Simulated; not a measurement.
**The substitutional impurity P_O in MgO (Fm-3m) at charge 0**

How does the lattice of MgO (Fm-3m) respond to P_O at charge 0, and which states lie at the filling edge? The model is a cell of 54 host atoms with 1 O taken out and 1 P put in.

Main program and level: unnamed code; plane-wave PAW DFT, r2SCAN; relaxation and single points of a defect supercell.

### Step 1. Starting point

The cell holds 54 atoms: 27 Mg, 26 O and 1 P. Cell: a = 8.925 Å, b = 8.925 Å, c = 8.925 Å, α = 60.0°, β = 60.0°, γ = 60.0°. It derives from MgO (space group Fm-3m). Nearest the centre at fractional (0.500, 0.500, 0.500): P28 at 0.00 Å, Mg51 at 2.10 Å, Mg47 at 2.10 Å, Mg35 at 2.10 Å, Mg45 at 2.10 Å, Mg29 at 2.10 Å, Mg33 at 2.10 Å, O30 at 2.98 Å.

The host's dielectric constants go in as inputs: 3.24 for the electrons alone, 10.37 with the ions, from a response run on this crystal (DFPT, PBEsol) at that run's own cell.

The cell's shortest repeat is 8.9 Å.

The total moment is held at 1 μB.

### Step 2. Geometry, r2SCAN

Random displacements of about 0.05 Å break the site symmetry at the start, so that the relaxation can reach a distorted minimum if there is one. Forces are taken at one point at (¼, ¼, ¼). The electron count is odd, so at least one spin is unpaired; this run locks the moment at 1 μB.

The input, q0_M1.relax/input.yaml:

```yaml
crystal:
  lattice:
    - [0.0, 6.31124291, 6.31124291]
    - [6.31124291, 0.0, 6.31124291]
    - [6.31124291, 6.31124291, 0.0]
  atoms:
    - { symbol: Mg, position: [0.0, 0.0, 0.0] }
    - { symbol: O, position: [0.16666667, 0.16666667, 0.16666667] }
    - { symbol: Mg, position: [0.0, 0.0, 0.33333333] }
    - { symbol: O, position: [0.16666667, 0.16666667, 0.5] }
    - { symbol: Mg, position: [0.0, 0.0, 0.66666667] }
    - { symbol: O, position: [0.16666667, 0.16666667, 0.83333333] }
    - { symbol: Mg, position: [0.0, 0.33333333, 0.0] }
    - { symbol: O, position: [0.16666667, 0.5, 0.16666667] }
    - { symbol: Mg, position: [0.0, 0.33333333, 0.33333333] }
    - { symbol: O, position: [0.16666667, 0.5, 0.5] }
    - { symbol: Mg, position: [0.0, 0.33333333, 0.66666667] }
    - { symbol: O, position: [0.16666667, 0.5, 0.83333333] }
    - { symbol: Mg, position: [0.0, 0.66666667, 0.0] }
    - { symbol: O, position: [0.16666667, 0.83333333, 0.16666667] }
    - { symbol: Mg, position: [0.0, 0.66666667, 0.33333333] }
    - { symbol: O, position: [0.16666667, 0.83333333, 0.5] }
    - { symbol: Mg, position: [0.0, 0.66666667, 0.66666667] }
    - { symbol: O, position: [0.16666667, 0.83333333, 0.83333333] }
    - { symbol: Mg, position: [0.33333333, 0.0, 0.0] }
    - { symbol: O, position: [0.5, 0.16666667, 0.16666667] }
    - { symbol: Mg, position: [0.33333333, 0.0, 0.33333333] }
    - { symbol: O, position: [0.5, 0.16666667, 0.5] }
    - { symbol: Mg, position: [0.33333333, 0.0, 0.66666667] }
    - { symbol: O, position: [0.5, 0.16666667, 0.83333333] }
    - { symbol: Mg, position: [0.33333333, 0.33333333, 0.0] }
    - { symbol: O, position: [0.5, 0.5, 0.16666667] }
    - { symbol: Mg, position: [0.33333333, 0.33333333, 0.33333333] }
    - { symbol: P, position: [0.5, 0.5, 0.5] }
    - { symbol: Mg, position: [0.33333333, 0.33333333, 0.66666667] }
    - { symbol: O, position: [0.5, 0.5, 0.83333333] }
    - { symbol: Mg, position: [0.33333333, 0.66666667, 0.0] }
    - { symbol: O, position: [0.5, 0.83333333, 0.16666667] }
    - { symbol: Mg, position: [0.33333333, 0.66666667, 0.33333333] }
    - { symbol: O, position: [0.5, 0.83333333, 0.5] }
    - { symbol: Mg, position: [0.33333333, 0.66666667, 0.66666667] }
    - { symbol: O, position: [0.5, 0.83333333, 0.83333333] }
    - { symbol: Mg, position: [0.66666667, 0.0, 0.0] }
    - { symbol: O, position: [0.83333333, 0.16666667, 0.16666667] }
    - { symbol: Mg, position: [0.66666667, 0.0, 0.33333333] }
    - { symbol: O, position: [0.83333333, 0.16666667, 0.5] }
    - { symbol: Mg, position: [0.66666667, 0.0, 0.66666667] }
    - { symbol: O, position: [0.83333333, 0.16666667, 0.83333333] }
    - { symbol: Mg, position: [0.66666667, 0.33333333, 0.0] }
    - { symbol: O, position: [0.83333333, 0.5, 0.16666667] }
    - { symbol: Mg, position: [0.66666667, 0.33333333, 0.33333333] }
    - { symbol: O, position: [0.83333333, 0.5, 0.5] }
    - { symbol: Mg, position: [0.66666667, 0.33333333, 0.66666667] }
    - { symbol: O, position: [0.83333333, 0.5, 0.83333333] }
    - { symbol: Mg, position: [0.66666667, 0.66666667, 0.0] }
    - { symbol: O, position: [0.83333333, 0.83333333, 0.16666667] }
    - { symbol: Mg, position: [0.66666667, 0.66666667, 0.33333333] }
    - { symbol: O, position: [0.83333333, 0.83333333, 0.5] }
    - { symbol: Mg, position: [0.66666667, 0.66666667, 0.66666667] }
    - { symbol: O, position: [0.83333333, 0.83333333, 0.83333333] }
  host:
    repeats: [3, 3, 3]
    atoms:
      - { symbol: Mg, position: [0.0, 0.0, 0.0] }
      - { symbol: O, position: [0.5, 0.5, 0.5] }
basis:
  ecutwfc: 500
  xc_grid: 2
hamiltonian:
  xc: r2scan
  pseudopotentials: { kind: paw, paw: { folder: soft_1 } }
kpoints:
  mp_grid: { grid: [1, 1, 1], shift: [0.25, 0.25, 0.25] }
magnetization:
  spin_polarized: true
  initial_magnetization: 1
  spin_locking: { lock_magnetization: hard }
scf:
  occupations: { method: fixed }
  max_iter: 100
output:
  forces: true
  charged_corrections:
    epsilon: 3.24
    static_epsilon: 10.37
    defect_position: [0.5, 0.5, 0.5]
relax:
  f_tol: 0.02
  max_steps: 80
  random_displacement: { amplitude: 0.05, seed: 9498 }
checkpoint:
  write: "../q0_M1.relax.run"
  compress: false
  write_wavefunctions: true
  write_every: 100000
```

Started as:

```
> dft run input.yaml --threads 4 --pin off --max-ram 7536MiB --backend cpu --events-out ev --progress --plain --runs-dir out
```

Numbers of over 12 decimals in the logs are rounded to 6 here.

The log of the run:

```text
[... repeated set-up lines and file paths are left out, and long positions are rounded to six places ...]
Warning: This run holds its total moment fixed (magnetization.spin_locking.lock_magnetization: hard) and mixes its density by anderson or broyden (scf.mixing.algorithm, typed or taken by auto). [...]
Engine: dft, aarch64-unknown-linux-gnu
Pseudopotentials: kind: paw
Pseudopotential: Mg, paw, valence charge 10, recommended cutoff 500 eV (meta_gga), soft_1/Mg.paw
Pseudopotential: O, paw, valence charge 6, recommended cutoff 500 eV (meta_gga), soft_1/O.paw
Pseudopotential: P, paw, valence charge 5, recommended cutoff 500 eV (meta_gga), soft_1/P.paw
Functional definition: r2SCAN
  parameter k0 = 0.174
  parameter k1 = 0.065
  parameter a1 = 4.9479
  exchange = r2scan_x(k0 = k0, k1 = k1, a1 = a1)
  correlation = r2scan_c
Crystal: 54 atoms, lattice volume = 502.776 Å³
Basis set: ecut = 500 eV, 12675 PW (Γ), exchange–correlation on 144×144×144 points (8 copies of the dense FFT grid, shifted against one another)
Bands: 270, of which v1, the nominal top of the filled ones, is band 216 counted from 1 (215 counted from 0)
Symmetry: 1 space group operations
k-points: 1
Non-local potential: Mg, projectors of the file, l = 0: 3, l = 1: 2, l = 2: 1
Non-local potential: O, projectors of the file, l = 0: 2, l = 1: 2, l = 2: 1
Non-local potential: P, projectors of the file, l = 0: 2, l = 1: 2, l = 2: 1
PAW form: soft (Blöchl's): semilocal exchange-correlation on the pseudo side does not see the compensation charge
PAW frozen core: Mg, regenerated for the run's functional (the file was generated under x = pbe(κ = 0.804, μ = 0.219515), c = pbe(β = 0.066725))
PAW frozen core: O, regenerated for the run's functional (the file was generated under x = pbe(κ = 0.804, μ = 0.219515), c = pbe(β = 0.066725))
PAW frozen core: P, regenerated for the run's functional (the file was generated under x = pbe(κ = 0.804, μ = 0.219515), c = pbe(β = 0.066725))
PAW one-centre angular grid: Mg, 302 points (default); XC on 224 Gauss nodes
PAW one-centre angular grid: O, 302 points (default); XC on 160 Gauss nodes
PAW one-centre angular grid: P, 302 points (default); XC on 160 Gauss nodes
Initial density: superposition of atomic densities (chi_scale 0.1, normalization cell, long waves kept (reshape's long-wave potential 0.30 eV rms))
Starting moments: Σ|m| = 1 μB on 54 of 54 sites
Initial wavefunctions: pseudopotential atomic-orbital guess
Functional: x = r2scan, c = r2scan; τ floored in thin density (d = 2e-4 eV/Å³)
SCF iter   1: F=—  HF=-67625.598634 eV  |F-HF|=—  |Δ(HF+E_count)|=         —  Δρ=4.33e-2 (↑3.93e-2 ↓4.33e-2)  dr2=3.14e1  dr2_τ=4.33e-1  dr2_m=1.01e-1  M=1.000 μB ∫|m|=1.037 μB  β_m=1.20  ethr=3.10e-3  ⟨swp⟩=6.0  Hψ=1682  notcnv=0  defer=100
preconditioner: auto → Resta (q_TF=auto, 2.659 Å⁻¹)  ε∞=3.1  [insulator: Δε(μ)=0.024 eV  Ē_g=16.699 eV  n_scr=168 (ndim 8)  ℏωp=24.3 eV  f_vac=0.000  ε∞_Penn≈3.1]
spin=Collinear: Resta preconditioning applied to the charge; magnetization (m = ρ↑ − ρ↓) channel mixes plain (no charge-response kernel on spin).
SCF iter   2: F=—  HF=-67628.677394 eV  |F-HF|=—  |Δ(HF+E_count)|=    3.08e0  Δρ=2.90e-2 (↑2.88e-2 ↓2.90e-2)  dr2=1.34e1  dr2_τ=9.57e-2  dr2_m=1.59e-1  M=1.000 μB ∫|m|=1.211 μB  β_m=1.20  ethr=3.10e-3  ⟨swp⟩=3.5  Hψ=1018  notcnv=0  defer=104  κ⁻¹=1.0e0(r=1)
SCF iter   3: F=—  HF=-67630.878057 eV  |F-HF|=—  |Δ(HF+E_count)|=    2.20e0  Δρ=1.59e-2 (↑1.47e-2 ↓1.59e-2)  dr2=2.98e0  dr2_τ=4.80e-2  dr2_m=1.36e-1  M=1.000 μB ∫|m|=1.282 μB  β_m=1.20  ethr=3.10e-3  ⟨swp⟩=3.0  Hψ=759  notcnv=0  defer=103  κ⁻¹=2.9e-1(r=2)
SCF iter   4: F=—  HF=-67632.402609 eV  |F-HF|=—  |Δ(HF+E_count)|=    1.52e0  Δρ=7.40e-3 (↑7.40e-3 ↓7.40e-3)  dr2=7.82e-1  dr2_τ=1.36e-2  dr2_m=4.26e-3  M=1.000 μB ∫|m|=1.253 μB  β_m=1.20  ethr=6.91e-4  ⟨swp⟩=4.0  Hψ=924  notcnv=0  defer=105  κ⁻¹=4.8e-2(r=3)
SCF iter   5: F=—  HF=-67632.848181 eV  |F-HF|=—  |Δ(HF+E_count)|=   4.46e-1  Δρ=3.63e-3 (↑3.63e-3 ↓3.62e-3)  dr2=1.67e-1  dr2_τ=3.25e-3  dr2_m=1.36e-3  M=1.000 μB ∫|m|=1.200 μB  β_m=1.20  ethr=1.82e-4  ⟨swp⟩=2.0  Hψ=703  notcnv=0  defer=105  κ⁻¹=1.2e-2(r=4)
SCF iter   6: F=—  HF=-67632.949155 eV  |F-HF|=—  |Δ(HF+E_count)|=   1.01e-1  Δρ=1.93e-3 (↑1.65e-3 ↓1.93e-3)  dr2=3.38e-2  dr2_τ=6.24e-4  dr2_m=1.08e-3  M=1.000 μB ∫|m|=1.187 μB  β_m=1.20  ethr=3.88e-5  ⟨swp⟩=2.5  Hψ=616  notcnv=0  defer=105  κ⁻¹=1.3e-3(r=5)
SCF iter   7: F=—  HF=-67632.961769 eV  |F-HF|=—  |Δ(HF+E_count)|=   1.26e-2  Δρ=6.41e-4 (↑6.41e-4 ↓6.23e-4)  dr2=5.20e-3  dr2_τ=7.21e-5  dr2_m=5.42e-5  M=1.000 μB ∫|m|=1.187 μB  β_m=1.20  ethr=7.83e-6  ⟨swp⟩=3.0  Hψ=643  notcnv=0  defer=105  κ⁻¹=4.0e-4(r=6)
SCF iter   8: F=—  HF=-67632.964949 eV  |F-HF|=—  |Δ(HF+E_count)|=   3.18e-3  Δρ=3.22e-4 (↑3.11e-4 ↓3.22e-4)  dr2=1.42e-3  dr2_τ=1.92e-5  dr2_m=1.94e-5  M=1.000 μB ∫|m|=1.187 μB  β_m=1.20  ethr=1.21e-6  ⟨swp⟩=2.0  Hψ=731  notcnv=0  defer=105  κ⁻¹=3.9e-5(r=7)
SCF iter   9: F=—  HF=-67632.965937 eV  |F-HF|=—  |Δ(HF+E_count)|=   9.88e-4  Δρ=1.41e-4 (↑1.28e-4 ↓1.41e-4)  dr2=1.31e-4  dr2_τ=3.39e-6  dr2_m=2.31e-5  M=1.000 μB ∫|m|=1.185 μB  β_m=1.20  ethr=3.29e-7  ⟨swp⟩=2.0  Hψ=638  notcnv=0  defer=105  κ⁻¹=1.1e-5(r=8)
SCF iter  10: F=—  HF=-67632.966150 eV  |F-HF|=—  |Δ(HF+E_count)|=   2.13e-4  Δρ=1.59e-4 (↑7.34e-5 ↓1.59e-4)  dr2=1.67e-4  dr2_τ=1.71e-6  dr2_m=1.78e-5  M=1.000 μB ∫|m|=1.185 μB  β_m=1.20  ethr=3.04e-8  ⟨swp⟩=2.5  Hψ=741  notcnv=0  defer=105  κ⁻¹=4.6e-6(r=8)
SCF iter  11: F=—  HF=-67632.966169 eV  |F-HF|=—  |Δ(HF+E_count)|=   1.97e-5  Δρ=1.52e-4 (↑7.57e-5 ↓1.52e-4)  dr2=1.67e-4  dr2_τ=1.63e-6  dr2_m=1.46e-5  M=1.000 μB ∫|m|=1.185 μB  β_m=1.20  ethr=3.04e-8  ⟨swp⟩=2.0  Hψ=611  notcnv=0  defer=105  κ⁻¹=6.0e-7(r=8)
SCF iter  12: F=—  HF=-67632.966205 eV  |F-HF|=—  |Δ(HF+E_count)|=   3.55e-5  Δρ=1.32e-4 (↑7.48e-5 ↓1.32e-4)  dr2=1.36e-4  dr2_τ=1.48e-6  dr2_m=9.17e-6  M=1.000 μB ∫|m|=1.185 μB  β_m=1.20  ethr=3.04e-8  ⟨swp⟩=2.5  Hψ=694  notcnv=0  defer=105  κ⁻¹=1.5e-6(r=8)
SCF iter  13: F=—  HF=-67632.966311 eV  |F-HF|=—  |Δ(HF+E_count)|=   1.06e-4  Δρ=5.99e-5 (↑5.32e-5 ↓5.99e-5)  dr2=4.08e-5  dr2_τ=5.44e-7  dr2_m=8.15e-7  M=1.000 μB ∫|m|=1.185 μB  β_m=1.20  ethr=3.04e-8  ⟨swp⟩=3.0  Hψ=938  notcnv=0  defer=105  κ⁻¹=4.0e-6(r=8)
SCF iter  14: F=—  HF=-67632.966347 eV  |F-HF|=—  |Δ(HF+E_count)|=   3.61e-5  Δρ=1.51e-5 (↑1.51e-5 ↓1.28e-5)  dr2=2.06e-6  dr2_τ=3.97e-8  dr2_m=2.77e-7  M=1.000 μB ∫|m|=1.185 μB  β_m=1.20  ethr=2.32e-9  ⟨swp⟩=2.5  Hψ=1909  notcnv=0  κ⁻¹=1.5e-5(r=8)
[...]
SCF iter   1: F=—  HF=-67636.168881 eV  |F-HF|=—  |Δ(HF+E_count)|=         —  Δρ=1.71e-4 (↑1.02e-4 ↓1.71e-4)  dr2=2.24e-4  dr2_τ=1.77e-4  dr2_m=1.67e-5  M=1.000 μB ∫|m|=1.196 μB  β_m=1.20  ethr=5.59e-7  ⟨swp⟩=4.0  Hψ=940  notcnv=0  defer=105
SCF iter   2: F=—  HF=-67636.168965 eV  |F-HF|=—  |Δ(HF+E_count)|=   8.37e-5  Δρ=1.43e-4 (↑8.89e-5 ↓1.43e-4)  dr2=2.15e-4  dr2_τ=1.58e-6  dr2_m=7.32e-6  M=1.000 μB ∫|m|=1.196 μB  β_m=1.20  ethr=5.19e-8  ⟨swp⟩=2.0  Hψ=882  notcnv=0  defer=105  κ⁻¹=1.0e0(r=1)
SCF iter   3: F=—  HF=-67636.169008 eV  |F-HF|=—  |Δ(HF+E_count)|=   4.29e-5  Δρ=1.29e-4 (↑7.81e-5 ↓1.29e-4)  dr2=2.01e-4  dr2_τ=8.61e-7  dr2_m=4.62e-6  M=1.000 μB ∫|m|=1.196 μB  β_m=1.20  ethr=5.00e-8  ⟨swp⟩=2.0  Hψ=611  notcnv=0  defer=94  κ⁻¹=3.0e-2(r=2)
SCF iter   4: F=—  HF=-67636.169042 eV  |F-HF|=—  |Δ(HF+E_count)|=   3.47e-5  Δρ=9.74e-5 (↑6.83e-5 ↓9.74e-5)  dr2=1.49e-4  dr2_τ=2.42e-7  dr2_m=1.23e-6  M=1.000 μB ∫|m|=1.196 μB  β_m=1.20  ethr=4.65e-8  ⟨swp⟩=3.0  Hψ=693  notcnv=0  defer=92  κ⁻¹=6.8e-3(r=3)
SCF iter   5: F=—  HF=-67636.168980 eV  |F-HF|=—  |Δ(HF+E_count)|=   6.22e-5  Δρ=2.89e-5 (↑1.23e-5 ↓2.89e-5)  dr2=3.45e-6  dr2_τ=5.00e-8  dr2_m=1.15e-6  M=1.000 μB ∫|m|=1.196 μB  β_m=1.20  ethr=3.46e-8  ⟨swp⟩=3.0  Hψ=885  notcnv=0  defer=92  κ⁻¹=4.6e-4(r=4)
SCF iter   6: F=—  HF=-67636.169560 eV  |F-HF|=—  |Δ(HF+E_count)|=   5.80e-4  Δρ=2.31e-5 (↑6.75e-6 ↓2.31e-5)  dr2=2.72e-6  dr2_τ=1.89e-8  dr2_m=5.23e-7  M=1.000 μB ∫|m|=1.196 μB  β_m=1.20  ethr=8.00e-10  ⟨swp⟩=3.0  Hψ=1015  notcnv=0  defer=92  κ⁻¹=4.4e-4(r=5)
SCF iter   7: F=—  HF=-67636.169564 eV  |F-HF|=—  |Δ(HF+E_count)|=   3.41e-6  Δρ=1.46e-5 (↑5.66e-6 ↓1.46e-5)  dr2=1.25e-6  dr2_τ=9.16e-9  dr2_m=1.77e-7  M=1.000 μB ∫|m|=1.196 μB  β_m=1.20  ethr=6.31e-10  ⟨swp⟩=3.0  Hψ=814  notcnv=0  defer=92  κ⁻¹=2.1e-4(r=6)
SCF iter   8: F=—  HF=-67636.169566 eV  |F-HF|=—  |Δ(HF+E_count)|=   1.84e-6  Δρ=2.44e-6 (↑1.85e-6 ↓2.44e-6)  dr2=4.79e-8  dr2_τ=7.47e-10  dr2_m=2.39e-9  M=1.000 μB ∫|m|=1.196 μB  β_m=1.20  ethr=2.32e-11  ⟨swp⟩=3.0  Hψ=2096  notcnv=0  κ⁻¹=4.2e-5(r=7)
SCF iter   9: F=-67636.169566 eV  HF=-67636.169566 eV  |F-HF|=7.32e-9  |Δ(HF+E_count)|=   3.68e-8  Δρ=1.36e-6 (↑1.36e-6 ↓1.25e-6)  dr2=1.50e-8  dr2_τ=2.45e-10  dr2_m=1.11e-10  M=1.000 μB ∫|m|=1.196 μB  ethr=1.11e-11  ⟨swp⟩=4.0  Hψ=1448  notcnv=0
SCF 23 converged in 9 iterations: F = -67636.169566 eV  dr2 = 1.50e-8
relax step  23: F+E_penalty+E_count = -67636.16956566 eV  Δ(F+E_penalty+E_count) = -1.341e-4 eV  max|allowed force component| = 7.001e-3 eV/Å  Δτ_max = 0.0028 Å  (9 SCF iters, accepted)
NSCF: frozen V_eff on 1 k-points
the band table was solved once a step of the walk had ended and its energy, with any forces and stress, was formed, with the checks that follow a solve (2238 applications of the Hamiltonian). They found nothing against the state; [...]
iter 1 solved again at ethr=3.49e-12 eV; its pass at ethr=3.10e-3 eV (dr2=1.50e-8 eV) is discarded
SCF iter   1: F=—  HF=-67636.169566 eV  |F-HF|=—  |Δ(HF+E_count)|=         —  Δρ=1.36e-6 (↑1.36e-6 ↓1.25e-6)  dr2=1.50e-8  dr2_τ=2.45e-10  dr2_m=1.11e-10  M=1.000 μB ∫|m|=1.196 μB  β_m=1.20  ethr=3.49e-12  ⟨swp⟩=1.0  Hψ=1502  notcnv=0
SCF iter   2: F=-67636.169566 eV  HF=-67636.169566 eV  |F-HF|=4.28e-9  |Δ(HF+E_count)|=   4.13e-9  Δρ=9.97e-7 (↑9.47e-7 ↓9.97e-7)  dr2=8.68e-9  dr2_τ=1.33e-10  dr2_m=1.34e-11  M=1.000 μB ∫|m|=1.196 μB  ethr=3.48e-12  ⟨swp⟩=2.0  Hψ=975  notcnv=0
SCF 24 converged in 2 iterations: F = -67636.169566 eV  dr2 = 8.68e-9
NSCF: frozen V_eff on 1 k-points
the band table was solved once a step of the walk had ended and its energy, with any forces and stress, was formed, with the checks that follow a solve (1593 applications of the Hamiltonian). They found nothing against the state; [...]
SCF converged after 2 iterations
Stability not checked: this state was not tested for a lower state beside it, because the mixer in use, unlike msr1, does not test its closes by its own steps (another_mixer; see scf.mixing.algorithm and scf.lower_state_search)
Magnetization: 1.0000 μB (216.0000 up, 215.0000 down)
Absolute magnetization: 1.1928 μB (∫|ρ↑−ρ↓|, with the PAW one-centre terms)
Spin contamination: 0.0073 ħ² per cell (⟨S²⟩ above its minimum at these occupations)
Per-site moments (μB) at R_I (Å): [(-1.2500856071600565e-5, 0.851300), (-0.000635749, 0.863312), (0.000117321, 0.856441), [... 51 left out ...]
Free energy (F): -67636.169566 eV
Harris-Foulkes:  -67636.169566 eV  (|F-HF|=4.28e-9)
Internal energy: -67636.169566 eV  (E = F + TS)
E sigma→0 (E₀):  -67636.169566 eV
Fermi energy:    9.854269 (↑ 9.672613, ↓ 9.854269) eV
--- Per-component energies (eV) ---
  E_band       = -8329.503952
  E_kinetic    = 6525.290702
  E_local      = -45807.007119  (includes V_loc(G=0)·N_el)
  E_nonlocal   = 6644.952209
  E_hartree    = 15308.999443
  E_xc         = -2669.514242
  E_vxc        = -3811.160451  (∫ρ·V_xc dr)
  E_paw        = -13068.147967  (= ΣΔE_a)
  E_vpaw       = -2740.540620  (= ΣTr[D̂ρ^β])
  E_aug_tail   = 0.007121  (compensation charges beyond the density's cutoff)
  E_vtau       = 240.955217  (kinetic-family band-sum trace: ∫τ·v_τ [+ j·A + Jᵃ·Aᵃ] dr)
  E_ewald      = -34569.120783
  E_core_change = -1.628929  (= ΣΔE_core)
  E_smearing   = -0.000000  (= −TS)
  E_closure    = 0.000000  (closes the sum)
  Σ components = -67636.169566   (vs F -67636.169566, Δ=0.00e0)
--- Forces (eV/Å), atoms counted from 1 ---
  atom   1  Mg    -0.00085195    -0.00062636     0.00176855
  atom   2  O     -0.00189477     0.00329105    -0.00078329
  [... 9 atoms left out ...]
  atom  12  O      0.00375379    -0.00044181    -0.00213956
  [... 15 atoms left out ...]
  atom  28  P      0.00440197     0.00267492    -0.00373772
  atom  29  Mg     0.00018989     0.00111544    -0.00141186
  atom  30  O      0.00259169     0.00147466    -0.00070707
  [... 1 atom left out ...]
  atom  32  O      0.00150166     0.00111407    -0.00124984
  atom  33  Mg    -0.00080093    -0.00094795     0.00070398
  [... 1 atom left out ...]
  atom  35  Mg    -0.00438579     0.00158540     0.00048189
  [... 9 atoms left out ...]
  atom  45  Mg     0.00193770    -0.00004648     0.00207000
  [... 1 atom left out ...]
  atom  47  Mg    -0.00165166    -0.00022079    -0.00100088
  [... 3 atoms left out ...]
  atom  51  Mg    -0.00295848     0.00016241     0.00349333
  [... 3 atoms left out ...]
  max |Σ_I F_I| component: 8.80e-3 eV/Å
--- Band table (eV) ---
  k-point 0 ↑: bands = ["-67.0718", "-67.0703", "-67.0632", "-67.0616", [... 262 left out ...] "21.4336", "21.5022", "21.5075", "21.6266"]
  k-point 0 ↓: bands = ["-67.0719", "-67.0704", "-67.0633", "-67.0617", [... 262 left out ...] "21.4446", "21.5092", "21.5196", "21.6402"]
--- Relaxed structure (23 steps of the walk, 21 accepted, 0 SCFs on fresh bases) ---
  F+E_penalty+E_count = -67636.16956566 eV   max|allowed force component| = 7.001e-3 eV/Å
  atoms:
    - { symbol: Mg, position: [4.3198958098178196e-5, 0.000159, 4.190299068780892e-5] }
    - { symbol: O, position: [0.164723, 0.167302, 0.166964] }
    [... 9 atoms left out ...]
    - { symbol: O, position: [0.164162, 0.500203, 0.836633] }
    [... 15 atoms left out ...]
    - { symbol: P, position: [0.500101, 0.500165, 0.499959] }
    - { symbol: Mg, position: [0.324277, 0.314052, 0.679702] }
    - { symbol: O, position: [0.499854, 0.500639, 0.841501] }
    [... 1 atom left out ...]
    - { symbol: O, position: [0.500065, 0.841880, 0.158369] }
    - { symbol: Mg, position: [0.324090, 0.680012, 0.314252] }
    [... 1 atom left out ...]
    - { symbol: Mg, position: [0.324714, 0.682041, 0.681395] }
    [... 9 atoms left out ...]
    - { symbol: Mg, position: [0.675346, 0.318227, 0.318684] }
    [... 1 atom left out ...]
    - { symbol: Mg, position: [0.675969, 0.320351, 0.685839] }
    [... 3 atoms left out ...]
    - { symbol: Mg, position: [0.675786, 0.686329, 0.320395] }
    [... 3 atoms left out ...]
```

Wall time 13 min (4 threads of Arm Neoverse V1, shared host); peak memory 2.4 GiB; 53 min of CPU time.

(Continued in part 2 of 2.)

[Logs are printed without paths, hosts, clocks, repeated set-up lines and the standing remarks that a program may print on its own settings, such as how far it seeks lower states.]

[Hosts, paths, dates, database ids (printed as entryN), source tags and the programs' standing remarks are cut or masked in the printed files.]

[A defect's name tells the site on which it was built; relaxed atoms can leave that site.]

[For some hosts the program warned that the k-mesh of the response run may be too coarse for force constants and the static dielectric constant; such warnings are not shown here.]
